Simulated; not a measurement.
# One crystal, many levels of theory: In2Se3 (layers cut from the bulk crystal)

Aim: the gap of In2Se3 (layers cut from the bulk crystal) at several levels of theory on one structure, with the time that each takes.

Main program and level: unnamed code; density functionals, hybrids and G0W0, plane waves, PAW.

**1. Set-up**

The cell holds 5 atoms: 3 Se and 2 In. Cell: a = 3.964 Å, b = 3.965 Å, c = 36.100 Å, α = 90.0°, β = 90.0°, γ = 120.0°. It derives from In2Se3. Vacuum lies along c.

The structure was relaxed with PBE-D3(BJ). At the settings of the band run the largest force is still 0.10 eV/Å. The runs that relaxed it are not among those shown. The default PAW set here is soft_2. Its files were made with PBE. The Coulomb interaction is cut off across the vacuum.

**2. PBE on the 6×6×1 mesh**

Levels along a band path and on the mesh show where this functional puts the band edges.

This step: DFT, PBE, plane waves, PAW.

Contents of input.yaml:

```yaml
crystal:
  lattice:
    - [3.964323945, 0.0008273117, 0.0]
    - [-1.9830464137, 3.4329536581, 0.0]
    - [0.0, 0.0, 36.1]
  atoms:
    - { symbol: Se, position: [0.3359206535, 0.6692659313, 0.4108861016] }
    - { symbol: In, position: [0.669242487, 0.335924984, 0.4484169093] }
    - { symbol: Se, position: [0.002670878, 0.002662688, 0.5] }
    - { symbol: In, position: [0.336099269, 0.669400392, 0.5515830907] }
    - { symbol: Se, position: [0.6694211025, 0.3360594447, 0.5891138984] }
  periodic: [true, true, false]
kpoints:
  mp_grid: { grid: [6, 6, 1] }
  band_path:
    path:
      - [0, 0, 0]
      - [0.5, 0, 0]
      - [0.3333333333333, 0.3333333333333, 0]
      - [0, 0, 0]
    npoints: 10
hamiltonian:
  xc: pbe
scf:
  occupations: { method: fermi_dirac, width: 0.02 }
  n_extra_bands: 5
output:
  eigenvalues: true
  forces: true
  stress: true
  write_density: true
  write_potential: true
  elf: true
  volumetric_format: npy
```

Command:

```console
$ dft run input.yaml --threads 3 --pin off --max-ram 92160MiB --backend cuda --events-out ev --progress --plain --runs-dir out --devices 1 --max-vram 13GiB  # rebuilt from the run's record
```

Numbers of over 12 decimals in the logs are rounded to 6 here.

The program printed:

```text
scf.n_extra_bands = 5 over 37 filled bands (N_el = 74.0): the run solves 42 bands
GPUs: using 1 of 1 available (devices: 1).
Engine: dft, x86_64-unknown-linux-gnu
Pseudopotentials: kind: paw
Pseudopotential: Se, paw, valence charge 16, recommended cutoff 420 eV (normal), Se.paw
Pseudopotential: In, paw, valence charge 13, recommended cutoff 420 eV (normal), In.paw
Functional definition: PBE
  parameter kappa = 0.804
  parameter beta = 0.066725
  exchange = pbe_x(kappa = kappa, mu = beta*pi^2/3)
  correlation = pbe_c(beta = beta)
device memory: the entry about to start is reckoned to put 6.2 GiB on a device that reports 31.6 GiB free (of which the cap on the GPU budget leaves the run 13.0 GiB)
GPU FFT provider: cuFFT
GPU libraries: cuBLAS 13.8.2, cuFFT 12.4.0, cuSOLVER 12.3.4
Crystal: 5 atoms, lattice volume = 491.356 Å³
Basis set: ecut = 420 eV, 9721 PW (Γ), exchange–correlation on 54×54×486 points (8 copies of the dense FFT grid, shifted against one another)
Bands: 42, of which v1, the nominal top of the filled ones, is band 37 counted from 1 (36 counted from 0)
Symmetry: 2 space group operations
Space group: P-1 (ITA 2), of the structure as read, at distance tolerance 7.9e-5 Å
k-points: 20 of 36
Non-local potential: Se, projectors of the file, l = 0: 2, l = 1: 2, l = 2: 3, l = 3: 1
Non-local potential: In, projectors of the file, l = 0: 2, l = 1: 2, l = 2: 2, l = 3: 2
PAW form: soft (Blöchl's): semilocal exchange-correlation on the pseudo side does not see the compensation charge
PAW one-centre angular grid: Se, 590 points (default); XC on 64 Gauss nodes
PAW one-centre angular grid: In, 590 points (default); XC on 64 Gauss nodes
Initial density: superposition of atomic densities (neutral atoms: chi_scale 0, normalization atom), corrected by the library's trained network
Initial wavefunctions: pseudopotential atomic-orbital guess
GPU buffer pool allocated for 177147 grid points (all kernels)
GPU transforms: local potential and band sums: pruned to the plane-wave sphere, on 27×27×243
Functional: x = pbe(κ = 0.804, μ = 0.219515), c = pbe(β = 0.066725)
SCF iter   1: F=—  HF=-27605.297820 eV  |F-HF|=—  |Δ(HF+E_count)|=         —  Δρ=6.59e-4  dr2=2.88e-3  ethr=1.77e-3  ⟨swp⟩=15.7  Hψ=4760  notcnv=0
preconditioner: auto → Resta (q_TF=auto, 1.990 Å⁻¹)  ε∞=1.7  [insulator: Δε(μ)=0.466 eV  Ē_g=12.917 eV  σ=0.020 eV  W_gap=1.00  n_scr=76 (ndim 8)  ℏωp=11.1 eV  f_vac=0.727  D(μ)=0.00/eV (n_scr^D=0)  ε∞_Penn≈1.7  vacuum switching on, ρ_ref=1.2e-2 e/Å³]
SCF iter   2: F=—  HF=-27605.295996 eV  |F-HF|=—  |Δ(HF+E_count)|=   1.82e-3  Δρ=3.38e-4  dr2=6.52e-4  ethr=3.89e-6  ⟨swp⟩=4.0  Hψ=2501  notcnv=0  defer=17
SCF iter   3: F=—  HF=-27605.296499 eV  |F-HF|=—  |Δ(HF+E_count)|=   5.02e-4  Δρ=1.57e-4  dr2=7.79e-4  ethr=8.81e-7  ⟨swp⟩=3.6  Hψ=1911  notcnv=0  defer=17
SCF iter   4: F=—  HF=-27605.296483 eV  |F-HF|=—  |Δ(HF+E_count)|=   1.56e-5  Δρ=6.77e-5  dr2=3.22e-5  ethr=8.81e-7  ⟨swp⟩=2.1  Hψ=1038  notcnv=0  defer=17
SCF iter   5: F=—  HF=-27605.296766 eV  |F-HF|=—  |Δ(HF+E_count)|=   2.83e-4  Δρ=2.77e-5  dr2=3.48e-6  ethr=4.35e-8  ⟨swp⟩=2.9  Hψ=1698  notcnv=0  defer=17
SCF iter   6: F=—  HF=-27605.296771 eV  |F-HF|=—  |Δ(HF+E_count)|=   5.22e-6  Δρ=8.18e-6  dr2=4.14e-7  ethr=4.71e-9  ⟨swp⟩=3.1  Hψ=1422  notcnv=0  defer=17
SCF iter   7: F=-27605.296772 eV  HF=-27605.296772 eV  |F-HF|=6.76e-8  |Δ(HF+E_count)|=   4.95e-7  Δρ=2.01e-6  dr2=4.86e-8  ethr=1.35e-10  ⟨swp⟩=21.9  Hψ=8092  notcnv=0
SCF 1 converged in 7 iterations: F = -27605.296772 eV  dr2 = 4.86e-8
  Residual-converged pass: ⟨swp⟩=1.2  Hψ=925  notcnv=0  max |occ|·‖R‖ = 7.0e-9 eV (tolerance 1.0e-8 eV)  dr2=4.86e-8  dr2_onsite=6.05e-9  max |Δocc| = 1.9e-14
[...]
device memory: the entry about to start is reckoned to put 4.1 GiB on a device that reports 31.7 GiB free (of which the cap on the GPU budget leaves the run 13.0 GiB)
NSCF: frozen V_eff on 31 k-points
WARN: The input density's exchange-correlation potential varies sharply where the density is thin. Do not read a vacuum level from v_tot or v_xc, or from such a field of the output density. On a cell that repeats whose density bears no net charge and no dipole along the vacuum's axis use v_es (v_loc + v_h of the components); under efield.dipole_correction with no amplitude use v_es + v_field, which holds any external [...]
SCF converged after 7 iterations
Free energy (F): -27605.296772 eV
Harris-Foulkes:  -27605.296772 eV  (|F-HF|=6.76e-8)
Internal energy: -27605.296771 eV  (E = F + TS)
E sigma→0 (E₀):  -27605.296771 eV
Entropy (-TS):   -0.000001 eV (-0.000 meV/atom)
Fermi energy:    -5.915875 eV
--- Per-component energies (eV) ---
  E_band       = -2237.993359
  E_kinetic    = 842.083533
  E_local      = -236209.824212  (includes V_loc(G=0)·N_el)
  E_nonlocal   = -1050.808282
  E_hartree    = 117313.715361
  E_xc         = -741.772796
  E_vxc        = -491.448277  (∫ρ·V_xc dr)
  E_paw        = -14047.454100  (= ΣΔE_a)
  E_vpaw       = 44.614795  (= ΣTr[D̂ρ^β])
  E_aug_tail   = -0.001743  (compensation charges beyond the density's cutoff)
  E_ewald      = 106288.765468
  E_smearing   = -0.000001  (= −TS)
  E_closure    = 0.000000  (closes the sum)
  Σ components = -27605.296772   (vs F -27605.296772, Δ=0.00e0)
--- Forces (eV/Å), atoms counted from 1 ---
  atom   1  Se     0.00008014     0.00009752    -0.10146165
  atom   2  In     0.00012395     0.00011741    -0.06623010
  atom   3  Se     0.00000000     0.00000000     0.00000000
  atom   4  In    -0.00012395    -0.00011741     0.06623010
  atom   5  Se    -0.00008014    -0.00009752     0.10146165
  max |Σ_I F_I| component: 1.39e-17 eV/Å
--- 2D stress c σ (N/m, compression-positive) ---
        1.716028       0.001173       0.000000
        0.001173       1.713773       0.000000
        0.000000       0.000000       0.000000
  P = ½ c Tr σ = 1.7149 N/m
--- Band table (eV; the first three rows and the last of 20) ---
  k-point 0: bands = [... 33 lower, -6.2916, -6.2912, -6.1995, -6.1990, -4.6429, -3.3210, -2.8537, -0.9569, ... 1 higher]
  k-point 1: bands = [... 33 lower, -7.0991, -6.6509, -6.5839, -6.1571, -3.6659, -3.3726, -1.8353, -0.9402, ... 1 higher]
  k-point 2: bands = [... 33 lower, -7.5168, -7.1036, -6.5182, -6.2920, -5.0494, -3.1066, -2.0785, -0.4149, ... 1 higher]
  k-point 19: bands = [... 33 lower, -7.9546, -7.3301, -6.4664, -6.3778, -5.6892, -3.3602, -2.2096, -0.6078, ... 1 higher]
```

Run time: 14 s. Hardware: 1 × NVIDIA H100 80GB HBM3 (shared by 6 runs) with 3 threads of AMD EPYC 7R13 (Zen 3), shared host; peak memory 1.2 GiB.

Numbers from this step:

```yaml
filled_bands: 37
gap: 0.4634 eV
valence_top_at: k = (0.150, 0.000, 0.000)
conduction_bottom_at: M
least_direct_gap: 0.6886 eV
cell_height: 36.1 Å
thickness_between_outer_atoms: 6.434 Å
ionisation_potential_top_face: 6.153 eV
electron_affinity_top_face: 5.689 eV
```

Over mesh and path the gap is 0.463 eV, from k = (0.150, 0.000, 0.000) to k = (0.500, 0.000, 0.000). The least direct gap found is 0.689 eV, at k = (0.500, 0.000, 0.000). The program's warnings for this run: xc potential rough in thin density.

**3. PBE+SOC on the 6×6×1 mesh**

This run has two-component orbitals with spin-orbit coupling.

This step: DFT, PBE with spin-orbit coupling, plane waves, PAW.

input.yaml: that of step 2 with these lines changed.

```diff
@@ -25,3 +25,6 @@
   occupations: { method: fermi_dirac, width: 0.02 }
-  n_extra_bands: 5
+  n_extra_bands: 10
+magnetization:
+  noncollinear: true
+  spin_orbit: true
 output:
@@ -30,5 +33 @@
   stress: true
-  write_density: true
-  write_potential: true
-  elf: true
-  volumetric_format: npy
```

The program printed:

```text
[...]
GPUs: using 1 of 1 available (devices: 1).
[...]
non-collinear run that drives no moment, with spin-orbit: no starting moment large enough to seed its density (crystal.atoms[].spin), no starting occupations that ask for one, no magnetisation constraint and no magnetic field, so the semilocal B_xc is pinned to zero
[...]
GPU FFT provider: cuFFT
GPU libraries: cuBLAS 13.8.2, cuFFT 12.4.0, cuSOLVER 12.3.4
Crystal: 5 atoms, lattice volume = 491.356 Å³
Basis set: ecut = 420 eV, 9721 PW (Γ), exchange–correlation on 54×54×486 points (8 copies of the dense FFT grid, shifted against one another)
Bands: 84, of which v1, the nominal top of the filled ones, is band 74 counted from 1 (73 counted from 0)
Symmetry: 2 space group operations + 2 with time reversal
[...]
k-points: 20 of 36
[...]
atom   1  Se     0.00008082     0.00009853    -0.10284902
  atom   2  In     0.00012344     0.00011642    -0.06430729
  atom   3  Se     0.00000000     0.00000000     0.00000000
  atom   4  In    -0.00012344    -0.00011642     0.06430729
  atom   5  Se    -0.00008082    -0.00009853     0.10284902
  max |Σ_I F_I| component: 1.36e-20 eV/Å
--- 2D stress c σ (N/m, compression-positive) ---
        1.710480       0.001172       0.000000
        0.001172       1.708225       0.000000
        0.000000       0.000000       0.000000
  P = ½ c Tr σ = 1.7094 N/m
--- Band table (eV; the first three rows and the last of 20) ---
  k-point 0: bands = [... 70 lower, -6.1447, -6.1447, -6.0622, -6.0622, -4.6266, -4.6266, -3.3142, -3.3142, ... 6 higher]
  k-point 1: bands = [... 70 lower, -6.5046, -6.5046, -6.1406, -6.1406, -3.6575, -3.6575, -3.3678, -3.3678, ... 6 higher]
  k-point 2: bands = [... 70 lower, -6.5540, -6.5540, -6.2446, -6.2446, -5.0436, -5.0436, -3.0977, -3.0977, ... 6 higher]
  k-point 19: bands = [... 70 lower, -6.5530, -6.5530, -6.2899, -6.2899, -5.6803, -5.6803, -3.3502, -3.3502, ... 6 higher]
[key lines of the parts left out:]
SCF converged after 9 iterations
Magnetization: |M| = 0.0000 μB,  M = (+0.0000, +0.0000, +0.0000) μB
Free energy (F): -27609.633257 eV
Fermi energy:    -5.880986 eV
```

It took 19 s on 1 × NVIDIA H100 80GB HBM3 (shared by 6 runs) with 3 threads; peak memory 2 GiB.

Numbers from this step:

- filled bands: 74
- gap: 0.3816 eV
- valence top at: Γ
- conduction bottom at: M
- least direct gap: 0.6094 eV
- cell height: 36.1 Å
- thickness between outer atoms: 6.434 Å
- ionisation potential (top face): 6.062 eV
- electron affinity (top face): 5.681 eV

Over mesh and path the gap is 0.382 eV, from k = Γ to k = (0.500, 0.000, 0.000). The least direct gap found is 0.609 eV, at k = (0.500, 0.000, 0.000). PBE+SOC against PBE: 0.382 − 0.463 = −0.081 eV. Mesh, set of files and cutoff are the same, but the valence top lies at another k point, so this need not be the shift of one pair of states.

**4. r2SCAN on the 6×6×1 mesh**

r2SCAN is a meta-GGA: it depends on the kinetic-energy density as well as on the density and its gradient.

This step: DFT, r2SCAN, plane waves, PAW.

input.yaml: that of step 3 with these lines changed.

```diff
@@ -16,15 +16,12 @@
     path:
-      - [0, 0, 0]
-      - [0.5, 0, 0]
-      - [0.3333333333333, 0.3333333333333, 0]
-      - [0, 0, 0]
-    npoints: 10
+      - [0.0, 0.0, 0.0]
+      - [0.5, 0.0, 0.0]
+      - [0.3333333333, 0.3333333333, 0.0]
+      - [0.15, 0.0, 0.0]
+    npoints: 1
 hamiltonian:
-  xc: pbe
+  xc: r2scan
 scf:
-  occupations: { method: fermi_dirac, width: 0.02 }
-  n_extra_bands: 10
-magnetization:
-  noncollinear: true
-  spin_orbit: true
+  occupations: { method: fixed }
+  n_extra_bands: 5
 output:
@@ -33 +30,5 @@
   stress: true
+  write_density: true
+  write_potential: true
+  elf: true
+  volumetric_format: npy
```

The program printed:

```text
[...]
GPUs: using 1 of 1 available (devices: 1).
[...]
GPU FFT provider: cuFFT
GPU libraries: cuBLAS 13.8.2, cuFFT 12.4.0, cuSOLVER 12.3.4
Crystal: 5 atoms, lattice volume = 491.356 Å³
Basis set: ecut = 500 eV, 12485 PW (Γ), exchange–correlation on 120×120×1080 points (64 copies of the dense FFT grid, shifted against one another)
[...]
k-point 1: bands = [... 33 lower, -7.4767, -7.0225, -6.9391, -6.5378, -3.6379, -3.3208, -1.6222 (-1.6222°), -0.7282, ... 1 higher]
  k-point 2: bands = [... 33 lower, -7.8867, -7.4683, -6.8962, -6.6804, -5.1035, -3.0553, -1.8782, -0.2549, ... 1 higher]
  k-point 19: bands = [... 33 lower, -8.2850, -7.6999, -6.8448, -6.7695, -5.7765, -3.3119, -2.0328, -0.4969, ... 1 higher]
  ° read free of the cell's end (the report's vacuum.weakly_bound_levels)
[key lines of the parts left out:]
SCF converged after 7 iterations
Free energy (F): -27661.229112 eV
Fermi energy:    -6.537814 eV
P = ½ c Tr σ = -0.1619 N/m
```

Run time: 16 s. Hardware: 1 × NVIDIA H100 80GB HBM3 (shared by 6 runs) with 3 threads; peak memory 1.8 GiB; 29 s of CPU time.

Numbers from this step:

* gap: 0.7557 eV
* valence top at: k = (0.150, 0.000, 0.000)
* conduction bottom at: M
* least direct gap: 0.9929 eV
* ionisation potential (top face): 6.533 eV
* electron affinity (top face): 5.777 eV

Over mesh and listed points the gap is 0.756 eV, from k = (0.150, 0.000, 0.000) to k = (0.500, 0.000, 0.000). The least direct gap found is 0.993 eV, at k = (0.500, 0.000, 0.000). On the 6×6×1 mesh alone the same run gives 0.761 eV, so that mesh misses an edge of r2SCAN: 0.761 − 0.756 = +0.005 eV. r2SCAN against PBE: 0.756 − 0.463 = +0.293 eV. The runs also differ in plane-wave cutoff (420 eV and 500 eV), so how much of this comes from the functional alone is not known. The program's warnings for this run: xc potential rough in thin density.

**5. HSE06 on the 6×6×1 mesh**

HSE06 mixes in a quarter of exact exchange at short range.

This step: DFT, HSE06, plane waves, PAW.

input.yaml: that of step 4 with these lines changed.

```diff
@@ -22,3 +22,3 @@
 hamiltonian:
-  xc: r2scan
+  xc: hse06
 scf:
@@ -26,9 +26,4 @@
   n_extra_bands: 5
+  convergence: { dr2_threshold: 1.0e-10 }
 output:
   eigenvalues: true
-  forces: true
-  stress: true
-  write_density: true
-  write_potential: true
-  elf: true
-  volumetric_format: npy
```

The program printed:

```text
[...]
GPUs: using 1 of 1 available (devices: 1).
[...]
davidson cushion auto → on  (no smearing: the cushion is to keep the highest requested band from converging to the state above it; pin scf.eigensolver.cushion to override)
[...]
GPU FFT provider: cuFFT
GPU libraries: cuBLAS 13.8.2, cuFFT 12.4.0, cuSOLVER 12.3.4
Crystal: 5 atoms, lattice volume = 491.356 Å³
Basis set: ecut = 420 eV, 9721 PW (Γ)
[...]
k-point 0: bands = [... 33 lower, -6.9119, -6.9115, -6.8178, -6.8172, -4.4936, -3.0111, -2.6482, -0.6612, ... 1 higher]
  k-point 1: bands = [... 33 lower, -7.7827, -7.3054, -7.2303, -6.7701, -3.4661, -3.1190, -1.5433, -0.6372, ... 1 higher]
  k-point 2: bands = [... 33 lower, -8.2561, -7.7997, -7.1744, -6.9207, -4.9920, -2.7991, -1.8291, -0.2160, ... 1 higher]
  k-point 19: bands = [... 33 lower, -8.6884, -8.0487, -7.1244, -7.0175, -5.7074, -3.0769, -1.9748, -0.4536, ... 1 higher]
  the weakly bound empty levels are not read free of the cell's end (exact_exchange)
[key lines of the parts left out:]
Free energy (F): -27617.839262 eV
Fermi energy:    -6.770150 eV
```

It took 88 s on 1 × NVIDIA H100 80GB HBM3 (shared by 6 runs) with 3 threads; peak memory 2.6 GiB; 2.1 min of CPU time.

Numbers from this step:

- gap: 1.058 eV
- valence top at: k = (0.150, 0.000, 0.000)
- conduction bottom at: M
- least direct gap: 1.310 eV
- ionisation potential (top face): 6.766 eV
- electron affinity (top face): 5.708 eV
- exact-exchange fraction: 0.25

Over mesh and listed points the gap is 1.058 eV, from k = (0.150, 0.000, 0.000) to k = (0.500, 0.000, 0.000). The least direct gap found is 1.310 eV, at k = (0.500, 0.000, 0.000). On the 6×6×1 mesh alone the same run gives 1.062 eV, so that mesh misses an edge of HSE06: 1.062 − 1.058 = +0.004 eV. HSE06 against PBE: 1.058 − 0.463 = +0.595 eV, with the same mesh, files and cutoff, and both edges at the same k points.

[end of part 1 of 2]

[Paths, hosts, dates, memory and timing lines, banners, echoed tables and standing remarks are left out of the program output.]

[Logs are printed without paths, hosts, clocks, repeated set-up lines and the standing remarks that a program may print on its own settings, such as how far it seeks lower states.]

[Runs of the session that timed out or met a known fault of the program may be left out.]

[Cells called generated may have been cut or substituted from an entry of the Crystallography Open Database or the Materials Project.]

[Hosts, paths, dates, database ids (printed as entryN), source tags and the programs' standing remarks are cut or masked in the printed files.]
